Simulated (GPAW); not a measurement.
# Optical spectrum of PbO (Litharge), level by level, part 2 of 2

Aim: to see which settings the spectrum of PbO (Litharge) depends on, and what each costs. The cell comes from an older database entry, whose edges can differ from later determinations, mostly by under a per cent.

GPAW 26.7.0; DFT, LDA, plane-wave PAW (GPAW data sets), scalar-relativistic, RPA, optical limit.

So far, electronic dielectric constant ε∞, mean over x, y and z (by symmetry where fewer were run): step 4 (dielectric function, RPA) 6.64.

The database entry behind the starting cell differs from later determinations by our own check (an axis about 0.4 % long against later determinations), so it need not match the best structure at ambient conditions.

## Step 7: Another setting tried

In this try the input is made faulty on purpose, to show what that does.

This step: DFT, LDA, plane-wave PAW (GPAW data sets), scalar-relativistic, linear-response TDDFT with the alda2 kernel, optical limit (GPAW 26.7.0).

File df.py:

```python
from gpaw.response.df import DielectricFunction

df = DielectricFunction('full.gpw', frequencies={'type': 'nonlinear', 'domega0': 0.03, 'omega2': 8},
                        ecut=50,
                        eta=0.1,
                        nbands=59,
                        txt='df.txt')
for direction in ['x']:
    df.get_dielectric_function(xc='ALDA2', direction=direction, filename=f'df_{direction}.csv')
```

Run with:

```
> OMP_NUM_THREADS=1 python df.py
```

Output:

```text
Using integrator: PointIntegrator
NonLinearFrequencyDescriptor(from 0.000 to 51.418 eV, 469 points)
Nonperiodic BCs:  [False False False]
Using integrator: PointIntegrator
NonLinearFrequencyDescriptor(from 0.000 to 51.418 eV, 469 points)
Nonperiodic BCs:  [False False False]

Calculating chi0 body with:
    Ground state adapter containing:
    Number of spins: 1
    Number of kpoints: 384
    Number of irreducible kpoints: 60
    Number of completely occupied states: 20
    Number of partially occupied states: 20

    Linear response parametrization:
    q_c: [0.0, 0.0, 0.0]
    Number of frequency points: 469
    Planewave cutoff: 50.0
    Number of bands: 59
    Number of planewaves: 65
    Broadening (eta): 0.1

Integrating chi0 body.

Symmetries of q_c:
    Direct symmetries (Uq -> q): 8
    Indirect symmetries (TUq -> q): 8
In total 16 allowed symmetries.

60 groups of equivalent kpoints. 84.375% reduction.

Integral kind: spectral function

Calculating chi0 optical extensions with:
    Ground state adapter containing:
    Number of spins: 1
    Number of kpoints: 384
    Number of irreducible kpoints: 60
    Number of completely occupied states: 20
    Number of partially occupied states: 20

    Linear response parametrization:
    Number of frequency points: 469
    Planewave cutoff: 50.0
    Number of bands: 59
    Number of planewaves: 65
    Broadening (eta): 0.1
Integrating chi0 head and wings.

Symmetries of q_c:
    Direct symmetries (Uq -> q): 8
    Indirect symmetries (TUq -> q): 8
In total 16 allowed symmetries.

60 groups of equivalent kpoints. 84.375% reduction.

Integral kind: spectral function wings

--- standard output ---
[traceback left out]
AssertionError
```

It took 20 s on 1 thread of Arm Neoverse V1, shared host; peak memory 0.31 GiB.

The run ended with an error.

The fault put into the input: a kernel that the program lacks.

The cure is a kernel that the program knows, such as RPA or ALDA.

## Step 8: Scissors of 1 eV

The gap is opened by hand; the transitions move up and the static response falls.

This step: DFT, LDA, plane-wave PAW (GPAW data sets), scalar-relativistic, RPA, optical limit (GPAW 26.7.0).

Changes to df.py since step 7:

```diff
@@ -6,4 +6,5 @@
                         nbands=59,
+                        eshift=1,
                         txt='df.txt')
 for direction in ['x']:
-    df.get_dielectric_function(xc='ALDA2', direction=direction, filename=f'df_{direction}.csv')
+    df.get_dielectric_function(xc='RPA', direction=direction, filename=f'df_{direction}.csv')
```

Run with:

```
> OMP_NUM_THREADS=1 python df.py
```

Output:

```text
Using integrator: PointIntegrator
NonLinearFrequencyDescriptor(from 0.000 to 51.418 eV, 469 points)
Nonperiodic BCs:  [False False False]
Using integrator: PointIntegrator
NonLinearFrequencyDescriptor(from 0.000 to 51.418 eV, 469 points)
Nonperiodic BCs:  [False False False]

Calculating chi0 body with:
    Ground state adapter containing:
    Number of spins: 1
    Number of kpoints: 384
    Number of irreducible kpoints: 60
    Number of completely occupied states: 20
    Number of partially occupied states: 20

    Linear response parametrization:
    q_c: [0.0, 0.0, 0.0]
[...]
Calculating chi0 optical extensions with:
    Ground state adapter containing:
    Number of spins: 1
    Number of kpoints: 384
    Number of irreducible kpoints: 60
    Number of completely occupied states: 20
    Number of partially occupied states: 20

    Linear response parametrization:
    Number of frequency points: 469
    Planewave cutoff: 50.0
    Number of bands: 59
    Number of planewaves: 65
    Broadening (eta): 0.1
Integrating chi0 head and wings.

Symmetries of q_c:
    Direct symmetries (Uq -> q): 8
    Indirect symmetries (TUq -> q): 8
In total 16 allowed symmetries.

60 groups of equivalent kpoints. 84.375% reduction.

Integral kind: spectral function wings
```

Run time: 20 s. Hardware: 1 thread; peak memory 0.31 GiB.

Numbers from this step:

- electronic dielectric constant ε∞ along x: 5.880
- main peak of Im epsilon, first axis: 4.923 eV
- centre of weight of the strongest loss peak in the window: 22.00 eV

The Im ε has structure finer than the step of the table below, so its rows give means over 1 eV, whole bins alone (the curve runs from 0 to 28.7 eV). Peaks (eV: height): base run 3.9: 12.9, 4.5: 11.7, 5.5: 6.94; scissors of 1 eV 4.9: 12.9, 5.5: 11.7, 6.5: 6.92.

The runs together. Im ε against photon energy; means over each step:

| photon energy (eV) | base run | scissors of 1 eV |
| --- | --- | --- |
| 1 | 0.0775 | 0.0339 |
| 2 | 0.596 | 0.0967 |
| 3 | 4.27 | 0.609 |
| 4 | 10.7 | 4.29 |
| 5 | 7.03 | 10.8 |
| 6 | 5.64 | 7.08 |
| 7 | 4.46 | 5.67 |
| 8 | 2.42 | 4.48 |
| 9 | 2.17 | 2.44 |
| 10 | 2.24 | 2.18 |
| 11 | 1.71 | 2.26 |
| 12 | 0.902 | 1.73 |
| 13 | 0.803 | 0.911 |
| 14 | 1.00 | 0.810 |
| 15 | 1.34 | 1.01 |
| 16 | 1.09 | 1.35 |
| 17 | 0.794 | 1.10 |
| 18 | 0.866 | 0.800 |
| 19 | 0.847 | 0.871 |
| 20 | 0.615 | 0.852 |
| 21 | 0.517 | 0.621 |
| 22 | 0.487 | 0.520 |
| 23 | 0.639 | 0.491 |
| 24 | 0.387 | 0.645 |
| 25 | 0.314 | 0.390 |
| 26 | 0.299 | 0.317 |
| 27 | 0.258 | 0.302 |
| 28 | 0.247 | 0.260 |

ε∞ along x goes from 6.85 to 5.88, the main peak goes from 3.92 to 4.92 eV and the centre of weight of the strongest loss peak goes from 20.8 to 22.0 eV, at about the same cost with the bands' step included (this step alone took 20 s, against 20 s). The two runs hold different numbers of directions, so their times don't compare closely.

## Step 9: Cost and result

Missteps, static runs and runs along another axis are left out of this table.

Times include the step that made the bands; memory is that of the last step alone.

Times are for 1 thread of Arm Neoverse V1, shared host. The runs compared:

| no. | run | electronic dielectric constant ε∞ along x | main peak of Im epsilon, first axis (eV) | time | memory (GiB) |
| --- | --- | --- | --- | --- | --- |
| 1 | dielectric function, RPA | 6.849 | 3.924 | 2.6 min | 0.31 |
| 2 | fewer bands | 6.747 | 3.926 | 2.4 min | 0.3 |
| 3 | bootstrap kernel with scissors of 1 eV | 6.659 | 4.432 | 2.5 min | 0.31 |
| 4 | scissors of 1 eV | 5.880 | 4.923 | 2.5 min | 0.31 |

## Step 10: What came out

```yaml
electronic_dielectric_constant_eps_infinity_mean_over_x_y_and_z_by_symmetry_where_fewer_were_run_rpa: 6.64
main_peak_of_im_epsilon_first_axis: 3.92 eV
centre_of_weight_of_the_strongest_loss_peak_in_the_window_first_axis: 20.8 eV
```

What this shows: ε∞, missteps apart, moves most in “scissors of 1 eV, E ∥ x” (-14 %), “bootstrap kernel with scissors of 1 eV, E ∥ x” (-3 %) and “fewer bands, E ∥ x” (-1 %). On the mesh the gap is 1.04 eV and the least direct gap 2.01 eV, so on this mesh the band edges lie at different points. Across the runs of step 9 the electronic dielectric constant ε∞ along x runs from 5.88 (scissors of 1 eV) to 6.85 (dielectric function, RPA). In the base spectrum excitons and phonon-assisted transitions are missing; LDA gaps are as a rule too small, which pulls the onset down and ε∞ up, while the missing spin-orbit coupling works the other way with such heavy atoms. Long-range and bootstrap kernels model the attraction of electron and hole only roughly. Spin-orbit coupling is left out although heavy atoms are present. The sum runs over mesh points, so small or evenly spaced maxima can still be ripples of the mesh. The curves end at 29 eV, about where the summed bands run out. In this version of GPAW the matrix elements of the optical limit are incomplete, which can lower ε − 1 by up to a tenth where first-row anions or d states rule, and shift it by more in d metals. Besides steps told in other documents, this task had 1 step that the program refused or didn't finish; those not told in a step above aren't shown.

[Machine, clock and banner lines and Python warnings are left out of the logs.]

[Logs are printed without paths, hosts, clocks, repeated set-up lines and the standing remarks that a program may print on its own settings, such as how far it seeks lower states.]

[Hosts, paths, dates, database ids (printed as entryN), source tags and the programs' standing remarks are cut or masked in the printed files.]
